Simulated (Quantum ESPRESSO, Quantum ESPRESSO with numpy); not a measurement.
# CeO2: Seebeck coefficient, 300 K against p-type doping, fitted and tested on a withheld row

System: CeO2, 1 Ce and 2 O in the cell, space group Fm-3m. Cell as run: a = 3.867, b = 3.867, c = 3.867 Å, angles 60.0, 60.0, 60.0°, 3 atoms. From the study “Band extrema and thermoelectric coefficients of CeO2”.

Method: DFT PBE, scalar-relativistic, plane waves, SSSP efficiency pseudopotentials (Quantum ESPRESSO 7.5). Settings shared by all rows: cutoff 60 Ry. Semilocal functionals usually give gaps that are too small, and light masses that are too light along with them. Spin–orbit coupling is left out, which can shift and split bands of the heavier elements. The run has no spin, although the cell holds d or f elements that can carry moments.

Mean of the diagonal.

The table, with one value held back:

```
p-type doping (cm⁻³)  Seebeck coefficient, 300 K (μV/K)
            1.000e17                              966.8
            1.000e18                              768.4
            3.000e18                              673.7
            1.000e19                              570.1
            3.000e19                                  ?
            1.000e20                              372.8
            3.000e20                              280.7
            1.000e21                              185.1
```

**Question.** What Seebeck coefficient, 300 K should the row at p-type doping = 3.000e19 cm⁻³ hold? Fit a suitable law to the other rows.

**Law.** For a non-degenerate semiconductor the Seebeck coefficient moves by (k/e) ln 10 = 198 μV/K for each decade of carriers, a straight line in log10 n. Only rows with |S| over 200 μV/K (a picked bound, near the onset of degeneracy) and past any maximum of |S| are used. In symbols, S = c0 + c1 log10 n, with Seebeck coefficient, 300 K in μV/K.

**Fit.** Least squares on 6 rows: the means are 18.8257 for log10 n and 605.417 for the value; the sums about the means are Sxx = 8.27271 and Sxy = -1633.69. So c1 = Sxy/Sxx = -197.479 and c0 = 605.417 − c1 × 18.8257 = 4323.09.

```
p-type doping (cm⁻³)  log10 n  computed     fit  computed − fit
            1.000e17       17     966.8  965.95            0.85
            1.000e18       18     768.4  768.47           -0.07
            3.000e18   18.477     673.7  674.27           -0.57
            1.000e19       19     570.1  570.99           -0.89
            1.000e20       20     372.8  373.51           -0.71
            3.000e20   20.477     280.7  279.31            1.39
```

The slope is -197 μV/K a decade, 100 % of the non-degenerate 198.

**Prediction.** At p-type doping = 3.000e19 cm⁻³, log10 n = 19.477, so the law predicts 476.79 μV/K. The computed value is 475.7 μV/K, 1.09 below the prediction (0.2 % of it). The row lies between fitted rows, so this is an interpolation. The miss is 1.3 times the rms residual of the fit, 0.84.

Measured cost of this study's runs, whether or not they are used above (Quantum ESPRESSO's pw.x, PBE, CeO2, 3 atoms, cutoff 60 Ry), all on 4 MPI ranks of Arm Neoverse V1, shared host:

| run | k-mesh | dense mesh | runs | wall time |
| --- | --- | --- | --- | --- |
| SCF | 6×6×6 | – | 1 | 40 s |
| cell relaxation | 8×8×8 | – | 1 | 5.4 min |
| SCF | 8×8×8 | – | 1 | 83 s |
| states at fixed density | 18×18×18 | 18×18×18 | 1 | 34 s |
| bands at fixed density | – | – | 4 | 5 to 28 s each |

Each time is that of one step. Some steps read the files of earlier runs, which need not all be listed here.

[Launcher and loader lines and one remark on files are left out of these logs.]

[Logs are printed without paths, hosts, clocks, repeated set-up lines and the standing remarks that a program may print on its own settings, such as how far it seeks lower states.]

[Hosts, paths, dates, database ids (printed as entryN), source tags and the programs' standing remarks are cut or masked in the printed files.]
